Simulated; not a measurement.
# Charge state +1 of Be_Ga in GaN (F-43m)

One charge state (+1) of a substitutional impurity in GaN (F-43m), run in a cell of 54 host atoms with 1 Ga taken out and 1 Be put in.

Program: an electronic-structure code. Level of theory: plane-wave PAW DFT, r2SCAN; relaxation and single points of a defect supercell at fixed charge in a uniform background. Results are calculated unless marked as measured.

### 1. Starting point

The cell holds 54 atoms: 26 Ga, 27 N and 1 Be. Its edges and angles: a = 9.542 Å, b = 9.542 Å, c = 9.542 Å, α = 60.0°, β = 60.0°, γ = 60.0°. It derives from GaN (space group F-43m). Nearest the centre at fractional (0.333, 0.667, 0.667): Be35 at 0.00 Å, N30 at 1.95 Å, N18 at 1.95 Å, N34 at 1.95 Å, N36 at 1.95 Å, Ga33 at 3.18 Å, Ga17 at 3.18 Å, Ga29 at 3.18 Å. The cell carries charge +1.

Structure file:

```xyz
54
Lattice="0.0000 6.7473 6.7473 6.7473 0.0000 6.7473 6.7473 6.7473 0.0000" Properties=species:S:1:pos:R:3 pbc="T T T"
Ga    0.0000    0.0000    0.0000
N     1.1245    1.1245    1.1245
Ga    2.2491    2.2491    0.0000
N     3.3736    3.3736    1.1245
Ga    4.4982    4.4982    0.0000
N     5.6227    5.6227    1.1245
Ga    2.2491    0.0000    2.2491
N     3.3736    1.1245    3.3736
Ga    4.4982    2.2491    2.2491
N     5.6227    3.3736    3.3736
Ga    6.7473    4.4982    2.2491
N     7.8718    5.6227    3.3736
Ga    4.4982    0.0000    4.4982
N     5.6227    1.1245    5.6227
Ga    6.7473    2.2491    4.4982
N     7.8718    3.3736    5.6227
Ga    8.9964    4.4982    4.4982
N    10.1209    5.6227    5.6227
Ga    0.0000    2.2491    2.2491
N     1.1245    3.3736    3.3736
Ga    2.2491    4.4982    2.2491
N     3.3736    5.6227    3.3736
Ga    4.4982    6.7473    2.2491
N     5.6227    7.8718    3.3736
Ga    2.2491    2.2491    4.4982
N     3.3736    3.3736    5.6227
Ga    4.4982    4.4982    4.4982
N     5.6227    5.6227    5.6227
Ga    6.7473    6.7473    4.4982
N     7.8718    7.8718    5.6227
Ga    4.4982    2.2491    6.7473
N     5.6227    3.3736    7.8718
Ga    6.7473    4.4982    6.7473
N     7.8718    5.6227    7.8718
Be    8.9964    6.7473    6.7473
N    10.1209    7.8718    7.8718
Ga    0.0000    4.4982    4.4982
N     1.1245    5.6227    5.6227
Ga    2.2491    6.7473    4.4982
N     3.3736    7.8718    5.6227
Ga    4.4982    8.9964    4.4982
N     5.6227   10.1209    5.6227
Ga    2.2491    4.4982    6.7473
N     3.3736    5.6227    7.8718
Ga    4.4982    6.7473    6.7473
N     5.6227    7.8718    7.8718
Ga    6.7473    8.9964    6.7473
N     7.8718   10.1209    7.8718
Ga    4.4982    4.4982    8.9964
N     5.6227    5.6227   10.1209
Ga    6.7473    6.7473    8.9964
N     7.8718    7.8718   10.1209
Ga    8.9964    8.9964    8.9964
N    10.1209   10.1209   10.1209
```

Known beforehand: the electronic dielectric constant, 6.00, and the static one, 10.56, computed on the host (DFPT, PBEsol, on the r2SCAN cell), and a cell off the functional's own equilibrium shifts the ionic part.

The cell's shortest repeat is 9.5 Å.

### 2. Relaxing the atoms, r2SCAN

Each atom starts 0.05 Å or so off its site in a random direction: a symmetric start keeps its symmetry, and would miss off-centre moves and Jahn–Teller distortions. Forces are taken on a 2×2×2 shifted mesh. The cell holds 1 electron fewer than the neutral one, with a uniform background that keeps it neutral on the whole.

qp1.relax/input.yaml

```yaml
crystal:
  lattice:
    - [0.0, 6.74729083, 6.74729083]
    - [6.74729083, 0.0, 6.74729083]
    - [6.74729083, 6.74729083, 0.0]
  atoms:
    - { symbol: Ga, position: [0.0, 0.0, 0.0] }
    - { symbol: "N", position: [0.08333333, 0.08333333, 0.08333333] }
    - { symbol: Ga, position: [0.0, 0.0, 0.33333333] }
    - { symbol: "N", position: [0.08333333, 0.08333333, 0.41666667] }
    - { symbol: Ga, position: [0.0, 0.0, 0.66666667] }
    - { symbol: "N", position: [0.08333333, 0.08333333, 0.75] }
    - { symbol: Ga, position: [0.0, 0.33333333, 0.0] }
    - { symbol: "N", position: [0.08333333, 0.41666667, 0.08333333] }
    - { symbol: Ga, position: [0.0, 0.33333333, 0.33333333] }
    - { symbol: "N", position: [0.08333333, 0.41666667, 0.41666667] }
    - { symbol: Ga, position: [0.0, 0.33333333, 0.66666667] }
    - { symbol: "N", position: [0.08333333, 0.41666667, 0.75] }
    - { symbol: Ga, position: [0.0, 0.66666667, 0.0] }
    - { symbol: "N", position: [0.08333333, 0.75, 0.08333333] }
    - { symbol: Ga, position: [0.0, 0.66666667, 0.33333333] }
    - { symbol: "N", position: [0.08333333, 0.75, 0.41666667] }
    - { symbol: Ga, position: [0.0, 0.66666667, 0.66666667] }
    - { symbol: "N", position: [0.08333333, 0.75, 0.75] }
    - { symbol: Ga, position: [0.33333333, 0.0, 0.0] }
    - { symbol: "N", position: [0.41666667, 0.08333333, 0.08333333] }
    - { symbol: Ga, position: [0.33333333, 0.0, 0.33333333] }
    - { symbol: "N", position: [0.41666667, 0.08333333, 0.41666667] }
    - { symbol: Ga, position: [0.33333333, 0.0, 0.66666667] }
    - { symbol: "N", position: [0.41666667, 0.08333333, 0.75] }
    - { symbol: Ga, position: [0.33333333, 0.33333333, 0.0] }
    - { symbol: "N", position: [0.41666667, 0.41666667, 0.08333333] }
    - { symbol: Ga, position: [0.33333333, 0.33333333, 0.33333333] }
    - { symbol: "N", position: [0.41666667, 0.41666667, 0.41666667] }
    - { symbol: Ga, position: [0.33333333, 0.33333333, 0.66666667] }
    - { symbol: "N", position: [0.41666667, 0.41666667, 0.75] }
    - { symbol: Ga, position: [0.33333333, 0.66666667, 0.0] }
    - { symbol: "N", position: [0.41666667, 0.75, 0.08333333] }
    - { symbol: Ga, position: [0.33333333, 0.66666667, 0.33333333] }
    - { symbol: "N", position: [0.41666667, 0.75, 0.41666667] }
    - { symbol: Be, position: [0.33333333, 0.66666667, 0.66666667] }
    - { symbol: "N", position: [0.41666667, 0.75, 0.75] }
    - { symbol: Ga, position: [0.66666667, 0.0, 0.0] }
    - { symbol: "N", position: [0.75, 0.08333333, 0.08333333] }
    - { symbol: Ga, position: [0.66666667, 0.0, 0.33333333] }
    - { symbol: "N", position: [0.75, 0.08333333, 0.41666667] }
    - { symbol: Ga, position: [0.66666667, 0.0, 0.66666667] }
    - { symbol: "N", position: [0.75, 0.08333333, 0.75] }
    - { symbol: Ga, position: [0.66666667, 0.33333333, 0.0] }
    - { symbol: "N", position: [0.75, 0.41666667, 0.08333333] }
    - { symbol: Ga, position: [0.66666667, 0.33333333, 0.33333333] }
    - { symbol: "N", position: [0.75, 0.41666667, 0.41666667] }
    - { symbol: Ga, position: [0.66666667, 0.33333333, 0.66666667] }
    - { symbol: "N", position: [0.75, 0.41666667, 0.75] }
    - { symbol: Ga, position: [0.66666667, 0.66666667, 0.0] }
    - { symbol: "N", position: [0.75, 0.75, 0.08333333] }
    - { symbol: Ga, position: [0.66666667, 0.66666667, 0.33333333] }
    - { symbol: "N", position: [0.75, 0.75, 0.41666667] }
    - { symbol: Ga, position: [0.66666667, 0.66666667, 0.66666667] }
    - { symbol: "N", position: [0.75, 0.75, 0.75] }
  host:
    repeats: [3, 3, 3]
    atoms:
      - { symbol: Ga, position: [0.0, 0.0, 0.0] }
      - { symbol: "N", position: [0.25, 0.25, 0.25] }
total_charge: 1
basis:
  ecutwfc: 500
  xc_grid: 2
hamiltonian:
  xc: r2scan
  pseudopotentials: { kind: paw, paw: { folder: soft_1 } }
kpoints:
  mp_grid: { grid: [2, 2, 2], shift: [0.5, 0.5, 0.5] }
scf:
  occupations: { method: fixed }
  max_iter: 100
output:
  forces: true
  charged_corrections:
    epsilon: 6.0
    static_epsilon: 10.56
    defect_position: [0.333333, 0.666667, 0.666667]
relax:
  f_tol: 0.02
  max_steps: 80
  random_displacement: { amplitude: 0.05, seed: 3728 }
checkpoint:
  write: "../qp1.relax.run"
  compress: false
  write_wavefunctions: true
  write_every: 100000
```

Run with:

```sh
dft run input.yaml --threads 4 --pin off --max-ram 15073MiB --backend cpu --events-out ev --progress --plain --runs-dir out
```

Numbers of over 12 decimals in the logs are rounded to 6 here.

The program printed:

```text
[... repeated set-up lines and file paths are left out, and long positions are rounded to six places ...]
Engine: dft, aarch64-unknown-linux-gnu
Pseudopotentials: kind: paw
Pseudopotential: Ga, paw, valence charge 13, recommended cutoff 500 eV (meta_gga), soft_1/Ga.paw
Pseudopotential: N, paw, valence charge 5, recommended cutoff 500 eV (meta_gga), soft_1/N.paw
Pseudopotential: Be, paw, valence charge 2, recommended cutoff 500 eV (meta_gga), soft_1/Be.paw
Functional definition: r2SCAN
  parameter k0 = 0.174
  parameter k1 = 0.065
  parameter a1 = 4.9479
  exchange = r2scan_x(k0 = k0, k1 = k1, a1 = a1)
  correlation = r2scan_c
Crystal: 54 atoms, lattice volume = 614.353 Å³
Basis set: ecut = 500 eV, 15593 PW (Γ), exchange–correlation on 144×144×144 points (8 copies of the dense FFT grid, shifted against one another)
Bands: 291, of which v1, the nominal top of the filled ones, is band 237 counted from 1 (236 counted from 0)
Symmetry: 1 space group operations
k-points: 4 of 8 (time reversal used)
Non-local potential: Ga, projectors of the file, l = 0: 2, l = 1: 2, l = 2: 3, l = 3: 1
Non-local potential: N, projectors of the file, l = 0: 2, l = 1: 2, l = 2: 1
Non-local potential: Be, projectors of the file, l = 0: 2, l = 1: 2, l = 2: 1
PAW form: soft (Blöchl's): semilocal exchange-correlation on the pseudo side does not see the compensation charge
PAW frozen core: Ga, regenerated for the run's functional (the file was generated under x = pbe(κ = 0.804, μ = 0.219515), c = pbe(β = 0.066725))
PAW frozen core: N, regenerated for the run's functional (the file was generated under x = pbe(κ = 0.804, μ = 0.219515), c = pbe(β = 0.066725))
PAW frozen core: Be, regenerated for the run's functional (the file was generated under x = pbe(κ = 0.804, μ = 0.219515), c = pbe(β = 0.066725))
PAW one-centre angular grid: Ga, 590 points (default); XC on 160 Gauss nodes
PAW one-centre angular grid: N, 302 points (default); XC on 160 Gauss nodes
PAW one-centre angular grid: Be, 302 points (default); XC on 224 Gauss nodes
Initial density: superposition of atomic densities (chi_scale 0.1, normalization cell, long waves kept (reshape's long-wave potential 0.14 eV rms))
Initial wavefunctions: pseudopotential atomic-orbital guess
Functional: x = r2scan, c = r2scan; τ floored in thin density (d = 2e-4 eV/Å³)
SCF iter   1: F=—  HF=-109085.374377 eV  |F-HF|=—  |Δ(HF+E_count)|=         —  Δρ=1.19e-1  dr2=6.62e1  dr2_τ=7.07e0  ethr=3.10e-3  ⟨swp⟩=4.0  Hψ=3060  notcnv=0  defer=199
preconditioner: auto → Resta (q_TF=auto, 2.613 Å⁻¹)  ε∞=4.3  [insulator: Δε(μ)=0.086 eV  Ē_g=17.977 eV  n_scr=168 (ndim 8)  ℏωp=32.6 eV  f_vac=0.000  ε∞_Penn≈4.3]
SCF iter   2: F=—  HF=-109070.916289 eV  |F-HF|=—  |Δ(HF+E_count)|=    1.45e1  Δρ=5.32e-2  dr2=1.02e1  dr2_τ=1.02e0  ethr=3.10e-3  ⟨swp⟩=2.0  Hψ=2230  notcnv=0  defer=206
SCF iter   3: F=—  HF=-109071.820214 eV  |F-HF|=—  |Δ(HF+E_count)|=   9.04e-1  Δρ=2.60e-2  dr2=5.16e0  dr2_τ=4.47e-1  ethr=2.15e-3  ⟨swp⟩=2.0  Hψ=1828  notcnv=0  defer=203
SCF iter   4: F=—  HF=-109071.492456 eV  |F-HF|=—  |Δ(HF+E_count)|=   3.28e-1  Δρ=1.34e-2  dr2=1.67e0  dr2_τ=1.74e-1  ethr=1.09e-3  ⟨swp⟩=2.0  Hψ=1605  notcnv=0  defer=208
SCF iter   5: F=—  HF=-109071.325037 eV  |F-HF|=—  |Δ(HF+E_count)|=   1.67e-1  Δρ=4.60e-3  dr2=1.62e-1  dr2_τ=3.98e-3  ethr=3.53e-4  ⟨swp⟩=2.0  Hψ=1830  notcnv=0  defer=208
SCF iter   6: F=—  HF=-109071.353265 eV  |F-HF|=—  |Δ(HF+E_count)|=   2.82e-2  Δρ=3.15e-3  dr2=8.85e-2  dr2_τ=8.10e-3  ethr=3.42e-5  ⟨swp⟩=3.0  Hψ=1838  notcnv=0  defer=208
SCF iter   7: F=—  HF=-109071.343655 eV  |F-HF|=—  |Δ(HF+E_count)|=   9.61e-3  Δρ=1.21e-3  dr2=1.49e-2  dr2_τ=4.76e-4  ethr=1.87e-5  ⟨swp⟩=2.5  Hψ=1715  notcnv=0  defer=208
SCF iter   8: F=—  HF=-109071.342368 eV  |F-HF|=—  |Δ(HF+E_count)|=   1.29e-3  Δρ=3.79e-4  dr2=1.13e-3  dr2_τ=1.36e-4  ethr=3.15e-6  ⟨swp⟩=2.0  Hψ=1826  notcnv=0  defer=208
SCF iter   9: F=—  HF=-109071.342294 eV  |F-HF|=—  |Δ(HF+E_count)|=   7.34e-5  Δρ=2.04e-4  dr2=3.31e-4  dr2_τ=1.89e-5  ethr=2.39e-7  ⟨swp⟩=2.0  Hψ=1974  notcnv=0  defer=198
SCF iter  10: F=—  HF=-109071.342323 eV  |F-HF|=—  |Δ(HF+E_count)|=   2.90e-5  Δρ=5.89e-5  dr2=2.45e-5  dr2_τ=2.71e-6  ethr=6.99e-8  ⟨swp⟩=2.0  Hψ=1822  notcnv=0  defer=198
SCF iter  11: F=-109071.342319 eV  HF=-109071.342325 eV  |F-HF|=5.69e-6  |Δ(HF+E_count)|=   1.45e-6  Δρ=3.18e-5  dr2=8.06e-6  dr2_τ=9.52e-7  ethr=2.11e-9  ⟨swp⟩=3.0  Hψ=3076  notcnv=0
SCF 1 converged in 11 iterations: F = -109071.342319 eV  dr2 = 8.06e-6
  greatest PAW one-centre occupation: 0.994 electrons in one spin orbital (limit 2), on the Ga atom at site 22 (counted from 0), in its partial waves of l = 2
relax step   1: F+E_penalty+E_count = -109071.34231893 eV  Δ(F+E_penalty+E_count) = +0.000e0 eV  max|allowed force component| = 1.634e0 eV/Å  Δτ_max = 0.0000 Å  (11 SCF iters, dr2 threshold 1.00e-5 eV, accepted)
[... the SCF cycles and remarks between the steps are left out from here to the last step ...]
relax step   2: F+E_penalty+E_count = -109072.52567731 eV  Δ(F+E_penalty+E_count) = -1.183e0 eV  max|allowed force component| = 8.337e-1 eV/Å  Δτ_max = 0.0904 Å  (7 SCF iters, dr2 threshold 1.00e-4 eV, accepted)
relax step   3: F+E_penalty+E_count = -109072.83635105 eV  Δ(F+E_penalty+E_count) = -3.107e-1 eV  max|allowed force component| = 1.091e-1 eV/Å  Δτ_max = 0.0462 Å  (7 SCF iters, dr2 threshold 4.34e-5 eV, accepted)
relax step   4: F+E_penalty+E_count = -109072.83301928 eV  Δ(F+E_penalty+E_count) = +3.332e-3 eV  max|allowed force component| = 2.108e-1 eV/Å  Δτ_max = 0.0340 Å  (7 SCF iters, dr2 threshold 7.44e-7 eV, rejected (line search))
SCF iter   1: F=—  HF=-109072.838968 eV  |F-HF|=—  |Δ(HF+E_count)|=         —  Δρ=1.11e-3  dr2=4.26e-3  dr2_τ=1.73e-2  ethr=1.06e-5  ⟨swp⟩=5.0  Hψ=2620  notcnv=0  defer=208
SCF iter   2: F=—  HF=-109072.840235 eV  |F-HF|=—  |Δ(HF+E_count)|=   1.27e-3  Δρ=6.08e-4  dr2=1.23e-3  dr2_τ=5.42e-5  ethr=8.99e-7  ⟨swp⟩=2.0  Hψ=2120  notcnv=0  defer=208
SCF iter   3: F=—  HF=-109072.840178 eV  |F-HF|=—  |Δ(HF+E_count)|=   5.76e-5  Δρ=2.67e-4  dr2=5.66e-4  dr2_τ=6.29e-5  ethr=2.59e-7  ⟨swp⟩=2.0  Hψ=1822  notcnv=0  defer=198
SCF iter   4: F=—  HF=-109072.840129 eV  |F-HF|=—  |Δ(HF+E_count)|=   4.87e-5  Δρ=7.78e-5  dr2=3.73e-5  dr2_τ=3.99e-6  ethr=1.19e-7  ⟨swp⟩=2.0  Hψ=1822  notcnv=0  defer=198
SCF iter   5: F=—  HF=-109072.840087 eV  |F-HF|=—  |Δ(HF+E_count)|=   4.15e-5  Δρ=4.27e-5  dr2=1.28e-5  dr2_τ=1.47e-6  ethr=7.86e-9  ⟨swp⟩=2.0  Hψ=1822  notcnv=0  defer=198
SCF iter   6: F=—  HF=-109072.840087 eV  |F-HF|=—  |Δ(HF+E_count)|=   2.85e-7  Δρ=1.24e-5  dr2=1.01e-6  dr2_τ=1.09e-7  ethr=2.70e-9  ⟨swp⟩=2.0  Hψ=1822  notcnv=0  defer=198
SCF iter   7: F=—  HF=-109072.840087 eV  |F-HF|=—  |Δ(HF+E_count)|=   2.27e-7  Δρ=5.12e-6  dr2=1.90e-7  dr2_τ=2.59e-8  ethr=2.13e-10  ⟨swp⟩=2.0  Hψ=1913  notcnv=0  defer=198
SCF iter   8: F=-109072.840087 eV  HF=-109072.840087 eV  |F-HF|=9.01e-9  |Δ(HF+E_count)|=   2.53e-8  Δρ=1.91e-6  dr2=1.67e-8  dr2_τ=1.81e-9  ethr=2.11e-11  ⟨swp⟩=3.0  Hψ=3076  notcnv=0
SCF 5 converged in 8 iterations: F = -109072.840087 eV  dr2 = 1.67e-8
relax step   5: F+E_penalty+E_count = -109072.84008746 eV  Δ(F+E_penalty+E_count) = -3.736e-3 eV  max|allowed force component| = 7.035e-3 eV/Å  Δτ_max = 0.0161 Å  (8 SCF iters, accepted)
NSCF: frozen V_eff on 4 k-points
the band table was solved once a step of the walk had ended and its energy, with any forces and stress, was formed, with the checks that follow a solve (4649 applications of the Hamiltonian). They found nothing against the state; [...]
iter 1 solved again at ethr=3.52e-12 eV; its pass at ethr=3.10e-3 eV (dr2=1.67e-8 eV) is discarded
SCF iter   1: F=—  HF=-109072.840087 eV  |F-HF|=—  |Δ(HF+E_count)|=         —  Δρ=1.91e-6  dr2=1.67e-8  dr2_τ=1.81e-9  ethr=3.52e-12  ⟨swp⟩=2.0  Hψ=4155  notcnv=0
SCF iter   2: F=-109072.840087 eV  HF=-109072.840087 eV  |F-HF|=4.16e-9  |Δ(HF+E_count)|=   9.58e-9  Δρ=1.13e-6  dr2=5.58e-9  dr2_τ=4.22e-10  ethr=3.52e-12  ⟨swp⟩=3.0  Hψ=2369  notcnv=0
SCF 6 converged in 2 iterations: F = -109072.840087 eV  dr2 = 5.58e-9
NSCF: frozen V_eff on 4 k-points
the band table was solved once a step of the walk had ended and its energy, with any forces and stress, was formed, with the checks that follow a solve (3542 applications of the Hamiltonian). They found nothing against the state; [...]
SCF converged after 2 iterations
Free energy (F): -109072.840087 eV
Harris-Foulkes:  -109072.840087 eV  (|F-HF|=4.16e-9)
Internal energy: -109072.840087 eV  (E = F + TS)
E sigma→0 (E₀):  -109072.840087 eV
Fermi energy:    9.095507 eV
--- Per-component energies (eV) ---
  E_band       = -510.563219
  E_kinetic    = 6367.716735
  E_local      = -37740.499171  (includes V_loc(G=0)·N_el)
  E_nonlocal   = -1343.725887
  E_hartree    = 23745.849186
  E_xc         = -3073.943983
  E_vxc        = -3723.317459  (∫ρ·V_xc dr)
  E_paw        = -55859.139503  (= ΣΔE_a)
  E_vpaw       = -11766.125970  (= ΣTr[D̂ρ^β])
  E_aug_tail   = 0.000430  (compensation charges beyond the density's cutoff)
  E_vtau       = 203.689958  (kinetic-family band-sum trace: ∫τ·v_τ [+ j·A + Jᵃ·Aᵃ] dr)
  E_ewald      = -41151.307919
  E_core_change = -17.789976  (= ΣΔE_core)
  E_smearing   = -0.000000  (= −TS)
  E_closure    = 0.000000  (closes the sum)
  E_deformation_potential = 17.819670  (in the stress; not in F)
  Σ components = -109072.840087   (vs F -109072.840087, Δ=0.00e0)
--- Forces (eV/Å), atoms counted from 1 ---
  atom   1  Ga    -0.00189419    -0.00049485    -0.00077599
  atom   2  N     -0.00176663    -0.00021055     0.00054275
  [... 14 atoms left out ...]
  atom  17  Ga     0.00015040    -0.00143679     0.00066829
  atom  18  N      0.00358986    -0.00076484    -0.00369330
  [... 6 atoms left out ...]
  atom  25  Ga    -0.00116078     0.00378021     0.00482557
  [... 3 atoms left out ...]
  atom  29  Ga    -0.00243759     0.00016376    -0.00049573
  atom  30  N      0.00258466     0.00490437     0.00099831
  [... 2 atoms left out ...]
  atom  33  Ga    -0.00269412    -0.00022434     0.00260070
  atom  34  N      0.00510083     0.00004553    -0.00130328
  atom  35  Be    -0.00230380     0.00047247     0.00471020
  atom  36  N      0.00077042     0.00231791    -0.00096380
  [... 10 atoms left out ...]
  atom  47  Ga     0.00414923     0.00085408     0.00274159
  [... 7 atoms left out ...]
  max |Σ_I F_I| component: 8.89e-3 eV/Å
--- Charged-cell corrections in eV (Makov–Payne, q = +1.000 e, ε = 10.560) ---
  F (periodic)     = -109072.840087  (uncorrected; the corrections below are reported, never added to it)
  E_corr1          = +0.231646  (monopole, q²α_M/2εL)
  F Makov-Payne    = -109072.608442  (F + E_corr1; no measured alignment; for a localised charge, not one spread in a band: unchecked)
  no potential alignment in this run, which stands beside a crystal: run the host's input off dft write-host-input, and read the two finished runs by dft place-levels (neither reads a slab, a wire or a sheet, whose cell leaves a vacuum)
--- Band table (eV) ---
  k-point 0: bands = ["-7.4880", "-7.0226", "-6.8468", "-6.8463", [... 283 left out ...] "18.4878", "18.5872", "18.7621", "19.4163"]
  k-point 1: bands = ["-7.3125", "-7.1443", "-7.0087", "-6.9117", [... 283 left out ...] "18.2189", "18.2991", "18.8514", "19.0274"]
  [... further k-points left out ...]
--- Relaxed structure (5 steps of the walk, 4 accepted, 0 SCFs on fresh bases) ---
  F+E_penalty+E_count = -109072.84008746 eV   max|allowed force component| = 7.035e-3 eV/Å
  atoms:
    - { symbol: Ga, position: [0.000330, 0.000473, -0.000845] }
    - { symbol: N, position: [0.083442, 0.083686, 0.082239] }
    [... 14 atoms left out ...]
    - { symbol: Ga, position: [0.004477, 0.667751, 0.666583] }
    - { symbol: N, position: [0.097525, 0.745618, 0.744027] }
    [... 6 atoms left out ...]
    - { symbol: Ga, position: [0.334011, 0.337808, -0.005444] }
    [... 3 atoms left out ...]
    - { symbol: Ga, position: [0.334134, 0.338081, 0.666560] }
    - { symbol: N, position: [0.412214, 0.430759, 0.744081] }
    [... 2 atoms left out ...]
    - { symbol: Ga, position: [0.334090, 0.667727, 0.336857] }
    - { symbol: N, position: [0.412407, 0.745870, 0.428555] }
    - { symbol: Be, position: [0.333561, 0.667952, 0.668672] }
    - { symbol: N, position: [0.411701, 0.745228, 0.743674] }
    [... 10 atoms left out ...]
    - { symbol: Ga, position: [0.661984, 0.337767, 0.666564] }
    [... 7 atoms left out ...]
```

The job ended after 4.6 min (4 threads of Arm Neoverse V2, shared host; peak memory 5.1 GiB; 18 min of CPU time).

The steps of the relaxation:

```csv
step,energy less that of the first step (eV),largest force component (eV/Å)
1,0.0000,1.6340
2,-1.1834,0.8337
3,-1.4940,0.1091
4,-1.4907,0.2108
5,-1.4978,0.0070
```

Relaxation step 4 was tried and not accepted.

The atoms that moved most (Å, from the sites as typed, ahead of the random displacement, the mean shift of all atoms taken out):

```csv
atom,dx,dy,dz,length
N36,-0.072,-0.071,-0.070,0.123
N18,-0.067,0.060,0.062,0.109
N30,0.058,-0.065,0.061,0.107
N34,0.055,0.056,-0.061,0.100
Ga17,0.010,0.034,0.033,0.049
Ga29,0.034,0.009,0.033,0.049
Ga33,0.034,0.034,0.008,0.048
Ga51,0.033,-0.004,-0.030,0.044
```

The largest force component ends at 0.0070 eV/Å, within the tolerance of 0.02 eV/Å. The energy fell by 1.50 eV, counted from the randomly displaced start.

Neighbours of Be35 at the end:

```csv
atom,distance (Å)
N36,1.795
N18,1.839
N30,1.848
N34,1.871
Ga31,3.111
Ga23,3.119
Ga53,3.122
Ga13,3.127
Ga25,3.130
Ga5,3.135
Ga47,3.142
Ga21,3.148
Ga51,3.151
Ga17,3.151
Ga29,3.155
Ga33,3.165
```

(Continued in part 2 of 2.)

[Logs are printed without paths, hosts, clocks, repeated set-up lines and the standing remarks that a program may print on its own settings, such as how far it seeks lower states.]

[Hosts, paths, dates, database ids (printed as entryN), source tags and the programs' standing remarks are cut or masked in the printed files.]

[A defect's name tells the site on which it was built; relaxed atoms can leave that site.]

[For some hosts the program warned that the k-mesh of the response run may be too coarse for force constants and the static dielectric constant; such warnings are not shown here.]
